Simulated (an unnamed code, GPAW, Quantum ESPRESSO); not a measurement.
# AgI: valence-band photoemission, part 5 of 8

Wanted: projected DOS of AgI, weighted into photoemission and X-ray emission spectra, at several levels of theory.

unnamed code, Quantum ESPRESSO 7.5 and GPAW 26.7.0; DFT, PBE, plane-wave PAW, default files, scalar-relativistic (the session's first sound run).

So far, pressure (GPa): step 2 (self-consistent run, DOS and bands, PBE) 1.83; step 3 (with spin–orbit coupling, PBE spin-orbit) 1.84; step 4 (another volume, PBE) 0.573; step 5 (Quantum ESPRESSO: self-consistent run) 1.37.

The database entry behind the starting cell is an old determination (1935), so it need not match the best structure at ambient conditions.

## (6) Quantum ESPRESSO: denser mesh

Level of this step: DFT, PBE, plane waves, ultrasoft GBRV pseudopotentials, scalar-relativistic (Quantum ESPRESSO).

The levels for the density of states are solved on the fixed potential, without another SCF cycle.

Contents of nscf.in:

```
&control
  calculation = 'nscf'
  prefix = 'pes'
  outdir = './tmp'
  pseudo_dir = './pp'
  verbosity = 'high'
/
&system
  ibrav = 0
  nat = 4
  ntyp = 2
  ecutwfc = 40.0
  ecutrho = 200.0
  occupations = 'smearing'
  nbnd = 38
  smearing = 'fd'
  degauss = 0.00147
/
&electrons
  conv_thr = 4e-09
  mixing_beta = 0.5
  electron_maxstep = 120
  diago_full_acc = .true.
/
ATOMIC_SPECIES
I 126.9045 i_pbe_v1.uspp.F.UPF
Ag 107.8682 ag_pbe_v1.4.uspp.F.UPF
CELL_PARAMETERS angstrom
 4.590000000 0.000000000 0.000000000
 -2.295000000 3.975056603 0.000000000
 0.000000000 0.000000000 7.520000000
ATOMIC_POSITIONS crystal
I 0.333333333 0.666666667 0.500000000
I 0.666666667 0.333333333 0.000000000
Ag 0.333333333 0.666666667 0.130000000
Ag 0.666666667 0.333333333 0.630000000
K_POINTS automatic
12 12 6 0 0 0
```

Started as:

```console
OMP_NUM_THREADS=1 mpirun -n 4 pw.x -nk 4 -in nscf.in > nscf.out
```

Log:

```text
[banner, memory and clock lines left out]
Program PWSCF v.7.5 starts

          URL

     Atomic positions and unit cell read from directory:
     ./tmp/pes.save/

     Message from routine setup:
     using ibrav=0 with symmetry is DISCOURAGED, use correct ibrav instead

     G-vector sticks info

     bravais-lattice index     =            0
     lattice parameter (alat)  =       8.6738  a.u.
     unit-cell volume          =     925.9136 (a.u.)^3
     number of atoms/cell      =            4
     number of atomic types    =            2
     number of electrons       =        52.00
     number of Kohn-Sham states=           38
     kinetic-energy cutoff     =      40.0000  Ry
     charge density cutoff     =     200.0000  Ry
     Exchange-correlation=  SLA  PW   PBX  PBC
                           (   1   4   3   4   0   0   0)

     celldm(1)=   8.673843  celldm(2)=   0.000000  celldm(3)=   0.000000
     celldm(4)=   0.000000  celldm(5)=   0.000000  celldm(6)=   0.000000

     crystal axes: (cart. coord. in units of alat)
               a(1) = (   1.000000   0.000000   0.000000 )
               a(2) = (  -0.500000   0.866025   0.000000 )
               a(3) = (   0.000000   0.000000   1.638344 )

     reciprocal axes: (cart. coord. in units 2 pi/alat)
               b(1) = (  1.000000  0.577350 -0.000000 )
               b(2) = (  0.000000  1.154701  0.000000 )
               b(3) = (  0.000000 -0.000000  0.610372 )

     PseudoPot. # 1 for I  read from file:
     ./pp/i_pbe_v1.uspp.F.UPF
     Pseudo is Ultrasoft + core correction, Zval =  7.0
     Generated by new atomic code, or converted to UPF format
     Using radial grid of  893 points,  6 beta functions with:
                l(1) =   0
                l(2) =   0
                l(3) =   1
                l(4) =   1
                l(5) =   2
                l(6) =   2
     Q(r) pseudized with  8 coefficients,  rinner =    1.500   1.500   1.500
                                                       1.500   1.500

     PseudoPot. # 2 for Ag read from file:
     ./pp/ag_pbe_v1.4.uspp.F.UPF
     Pseudo is Ultrasoft + core correction, Zval = 19.0
     Generated by new atomic code, or converted to UPF format
     Using radial grid of  887 points,  6 beta functions with:
                l(1) =   0
                l(2) =   0
                l(3) =   1
                l(4) =   1
                l(5) =   2
                l(6) =   2
     Q(r) pseudized with  6 coefficients,  rinner =    1.300   1.300   1.300
                                                       1.300   1.300

     atomic species   valence    mass     pseudopotential
     I                 7.00   126.90450     I ( 1.00)
     Ag               19.00   107.86820     Ag( 1.00)

     12 Sym. Ops. (no inversion) found ( 6 have fractional translation)

                                    s                        frac. trans.

      isym =  1     identity

 cryst.   s( 1) = (     1          0          0      )
                  (     0          1          0      )
                  (     0          0          1      )

 cart.    s( 1) = (  1.0000000  0.0000000  0.0000000 )
                  (  0.0000000  1.0000000  0.0000000 )
                  (  0.0000000  0.0000000  1.0000000 )

      isym =  2     180 deg rotation - cart. axis [0,0,1]

 cryst.   s( 2) = (    -1          0          0      )    f =(  0.0000000 )
                  (     0         -1          0      )       (  0.0000000 )
                  (     0          0          1      )       (  0.5000000 )

 cart.    s( 2) = ( -1.0000000  0.0000000  0.0000000 )    f =(  0.0000000 )
                  (  0.0000000 -1.0000000  0.0000000 )       (  0.0000000 )
                  (  0.0000000  0.0000000  1.0000000 )       (  0.8191721 )

      isym =  3      60 deg rotation - cryst. axis [0,0,1]

 cryst.   s( 3) = (     1          1          0      )    f =(  0.0000000 )
                  (    -1          0          0      )       (  0.0000000 )
                  (     0          0          1      )       (  0.5000000 )

 cart.    s( 3) = (  0.5000000 -0.8660254  0.0000000 )    f =(  0.0000000 )
                  (  0.8660254  0.5000000  0.0000000 )       (  0.0000000 )
                  (  0.0000000  0.0000000  1.0000000 )       (  0.8191721 )

      isym =  4      60 deg rotation - cryst. axis [0,0,-1]

 cryst.   s( 4) = (     0         -1          0      )    f =(  0.0000000 )
                  (     1          1          0      )       ( -0.0000000 )
                  (     0          0          1      )       (  0.5000000 )

 cart.    s( 4) = (  0.5000000  0.8660254  0.0000000 )    f =(  0.0000000 )
                  ( -0.8660254  0.5000000  0.0000000 )       ( -0.0000000 )
                  (  0.0000000  0.0000000  1.0000000 )       (  0.8191721 )

      isym =  5     120 deg rotation - cryst. axis [0,0,1]

 cryst.   s( 5) = (     0          1          0      )
                  (    -1         -1          0      )
                  (     0          0          1      )

 cart.    s( 5) = ( -0.5000000 -0.8660254  0.0000000 )
                  (  0.8660254 -0.5000000  0.0000000 )
                  (  0.0000000  0.0000000  1.0000000 )

      isym =  6     120 deg rotation - cryst. axis [0,0,-1]

 cryst.   s( 6) = (    -1         -1          0      )
                  (     1          0          0      )
                  (     0          0          1      )

 cart.    s( 6) = ( -0.5000000  0.8660254  0.0000000 )
                  ( -0.8660254 -0.5000000  0.0000000 )
                  (  0.0000000  0.0000000  1.0000000 )

      isym =  7     inv. 180 deg rotation - cart. axis [0,1,0]

 cryst.   s( 7) = (     1          0          0      )    f =(  0.0000000 )
                  (    -1         -1          0      )       (  0.0000000 )
                  (     0          0          1      )       (  0.5000000 )

 cart.    s( 7) = (  1.0000000  0.0000000  0.0000000 )    f =(  0.0000000 )
                  (  0.0000000 -1.0000000  0.0000000 )       (  0.0000000 )
                  (  0.0000000  0.0000000  1.0000000 )       (  0.8191721 )

      isym =  8     inv. 180 deg rotation - cart. axis [1,0,0]

 cryst.   s( 8) = (    -1          0          0      )
                  (     1          1          0      )
                  (     0          0          1      )

 cart.    s( 8) = ( -1.0000000  0.0000000  0.0000000 )
                  (  0.0000000  1.0000000  0.0000000 )
                  (  0.0000000  0.0000000  1.0000000 )

      isym =  9     inv. 180 deg rotation - cryst. axis [1,-1,0]

 cryst.   s( 9) = (     0          1          0      )    f =(  0.0000000 )
[...]
1.0000   1.0000   1.0000   1.0000   1.0000   1.0000   1.0000   1.0000
     1.0000   1.0000   1.0000   1.0000   1.0000   1.0000   1.0000   1.0000
     1.0000   1.0000   1.0000   1.0000   1.0000   1.0000   1.0000   1.0000
     1.0000   1.0000   0.0000   0.0000   0.0000   0.0000   0.0000   0.0000
     0.0000   0.0000   0.0000   0.0000   0.0000   0.0000

          k = 0.0000 0.0000 0.1017 (  3941 PWs)   bands (ev):

   -85.0127 -85.0127 -48.5241 -48.5239 -48.5172 -48.5172 -48.5171 -48.5171
    -7.2038  -6.9489   1.3213   1.3573   1.4229   1.4229   1.5634   1.5634
     2.4771   2.4771   2.5540   2.5540   2.8241   4.8726   4.8726   5.1816
     5.5184   5.5184   7.3116   8.2880  11.3010  11.3856  11.3856  12.1708
    12.1708  12.6142  14.4153  14.4719  14.4719  15.7184

     occupation numbers
     1.0000   1.0000   1.0000   1.0000   1.0000   1.0000   1.0000   1.0000
     1.0000   1.0000   1.0000   1.0000   1.0000   1.0000   1.0000   1.0000
     1.0000   1.0000   1.0000   1.0000   1.0000   1.0000   1.0000   1.0000
     1.0000   1.0000   0.0000   0.0000   0.0000   0.0000   0.0000   0.0000
     0.0000   0.0000   0.0000   0.0000   0.0000   0.0000

          k = 0.0000 0.0000 0.2035 (  3976 PWs)   bands (ev):

[...]
11.9241  11.9241  14.5694  14.9832  14.9832  15.3675

     occupation numbers
[...]
0.0000   0.0000   0.0000   0.0000   0.0000   0.0000

          k = 0.0000 0.0000-0.3052 (  3928 PWs)   bands (ev):

[...]
11.6726  11.6726  14.9066  14.9066  15.7468  15.7468

     occupation numbers
[...]
0.0000   0.0000   0.0000   0.0000   0.0000   0.0000

          k = 0.0000 0.0962 0.0000 (  3961 PWs)   bands (ev):

[...]
12.4210  12.8249  13.8341  14.1773  14.9157  15.5244

     occupation numbers
[...]
0.0000   0.0000   0.0000   0.0000   0.0000   0.0000

          k = 0.0000 0.0962 0.1017 (  3954 PWs)   bands (ev):

[...]
12.3070  12.6748  14.0611  14.3594  14.9397  15.7957

     occupation numbers
[...]
0.0000   0.0000   0.0000   0.0000   0.0000   0.0000

          k = 0.0000 0.0962 0.2035 (  3958 PWs)   bands (ev):

[...]
12.0518  12.2365  14.5079  14.8698  15.2205  15.5087

     occupation numbers
[...]
0.0000   0.0000   0.0000   0.0000   0.0000   0.0000

          k = 0.0000 0.0962-0.3052 (  3956 PWs)   bands (ev):

[...]
11.7965  11.7965  14.9695  14.9695  15.6314  15.6314

     occupation numbers
[...]
0.0000   0.0000   0.0000   0.0000   0.0000   0.0000

          k = 0.0000 0.1925 0.0000 (  3957 PWs)   bands (ev):

[...]
occupation numbers
[...]
k = 0.0000 0.1925 0.1017 (  3966 PWs)   bands (ev):

[...]
occupation numbers
[...]
k = 0.0000 0.1925 0.2035 (  3954 PWs)   bands (ev):

[...]
occupation numbers
[...]
k = 0.0000 0.1925-0.3052 (  3962 PWs)   bands (ev):

[...]
occupation numbers
[...]
k = 0.0000 0.2887 0.0000 (  3945 PWs)   bands (ev):

[...]
occupation numbers
[...]
k = 0.0000 0.2887 0.1017 (  3963 PWs)   bands (ev):

[...]
occupation numbers
[...]
k = 0.0000 0.2887 0.2035 (  3963 PWs)   bands (ev):

[...]
occupation numbers
[...]
k = 0.0000 0.2887-0.3052 (  3956 PWs)   bands (ev):

[...]
occupation numbers
[...]
k = 0.0000 0.3849 0.0000 (  3957 PWs)   bands (ev):

[...]
k = 0.0000 0.3849 0.1017 (  3963 PWs)   bands (ev):

[...]
k = 0.0000 0.3849 0.2035 (  3955 PWs)   bands (ev):

[...]
k = 0.0000 0.3849-0.3052 (  3962 PWs)   bands (ev):

[...]
k = 0.0000 0.4811 0.0000 (  3963 PWs)   bands (ev):

[...]
k = 0.0000 0.4811-0.3052 (  3964 PWs)   bands (ev):

[...]
k = 0.0000-0.5774 0.0000 (  3972 PWs)   bands (ev):

[...]
k = 0.0000-0.5774 0.1017 (  3974 PWs)   bands (ev):

[...]
k = 0.0000-0.5774 0.2035 (  3944 PWs)   bands (ev):

[...]
k = 0.0000-0.5774-0.3052 (  3952 PWs)   bands (ev):

[...]
k = 0.0833 0.1443-0.3052 (  3952 PWs)   bands (ev):

[...]
k = 0.0833 0.2406-0.3052 (  3952 PWs)   bands (ev):

[...]
k = 0.0833 0.3368-0.3052 (  3960 PWs)   bands (ev):

[...]
k = 0.0833 0.4330-0.3052 (  3950 PWs)   bands (ev):

[...]
k = 0.0833 0.5292-0.3052 (  3950 PWs)   bands (ev):

[...]
k = 0.1667 0.2887-0.3052 (  3954 PWs)   bands (ev):

[...]
k = 0.1667 0.3849-0.3052 (  3942 PWs)   bands (ev):

[...]
k = 0.1667 0.4811-0.3052 (  3960 PWs)   bands (ev):

[...]
k = 0.1667 0.5774-0.3052 (  3968 PWs)   bands (ev):

[...]
k = 0.2500 0.4330 0.1017 (  3940 PWs)   bands (ev):

[...]
k = 0.2500 0.4330 0.2035 (  3945 PWs)   bands (ev):

[...]
k = 0.2500 0.4330-0.3052 (  3960 PWs)   bands (ev):

[...]
k = 0.2500 0.5292 0.0000 (  3950 PWs)   bands (ev):

[...]
occupation numbers
[...]
k = 0.2500 0.5292 0.1017 (  3940 PWs)   bands (ev):

[...]
occupation numbers
[...]
k = 0.2500 0.5292 0.2035 (  3946 PWs)   bands (ev):

[...]
occupation numbers
[...]
k = 0.2500 0.5292-0.3052 (  3962 PWs)   bands (ev):

[...]
occupation numbers
[...]
k = 0.3333 0.5774 0.0000 (  3951 PWs)   bands (ev):

[...]
13.1266  13.1266  14.0050  15.2558  15.2558  15.2846

     occupation numbers
[...]
0.0000   0.0000   0.0000   0.0000   0.0000   0.0000

          k = 0.3333 0.5774 0.1017 (  3933 PWs)   bands (ev):

[...]
13.6424  13.6424  13.9548  14.5952  15.3529  15.3529

     occupation numbers
[...]
0.0000   0.0000   0.0000   0.0000   0.0000   0.0000

          k = 0.3333 0.5774 0.2035 (  3951 PWs)   bands (ev):

[...]
13.8478  13.9726  13.9954  13.9954  15.9340  15.9340

     occupation numbers
[...]
0.0000   0.0000   0.0000   0.0000   0.0000   0.0000

          k = 0.3333 0.5774-0.3052 (  3942 PWs)   bands (ev):

   -85.0127 -85.0127 -48.5240 -48.5240 -48.5174 -48.5174 -48.5173 -48.5173
    -6.8586  -6.8586   1.3509   1.3509   1.5474   1.5474   1.8192   1.8192
     2.4729   2.4729   2.7029   2.7029   2.8207   2.8207   3.6739   3.6739
     4.4452   4.4452   9.5032   9.5032  11.2411  11.2411  11.5361  11.5361
    13.7933  13.7933  14.0347  14.0347  16.5689  16.5689

     occupation numbers
     1.0000   1.0000   1.0000   1.0000   1.0000   1.0000   1.0000   1.0000
     1.0000   1.0000   1.0000   1.0000   1.0000   1.0000   1.0000   1.0000
     1.0000   1.0000   1.0000   1.0000   1.0000   1.0000   1.0000   1.0000
     1.0000   1.0000   0.0000   0.0000   0.0000   0.0000   0.0000   0.0000
     0.0000   0.0000   0.0000   0.0000   0.0000   0.0000

     the Fermi energy is     5.9453 ev
     (compare with:     6.2663 eV, computed in scf)

     XML data file, pseudopotentials, collected wavefunctions

```

This step gave:

- Fermi energy: 5.945 eV

[end of part 5 of 8]

[Logs are printed without paths, hosts, clocks, repeated set-up lines and the standing remarks that a program may print on its own settings, such as how far it seeks lower states.]

[Hosts, paths, dates, database ids (printed as entryN), source tags and the programs' standing remarks are cut or masked in the printed files.]

[Maps of the electrostatic potential energy from the unnamed code leave out the sawtooth potential of an applied field or a dipole correction, so their vacuum need not be flat; work functions include it.]

[Peak lists hold at most the 14 tallest peaks of each spectrum; further lines can be left out.]
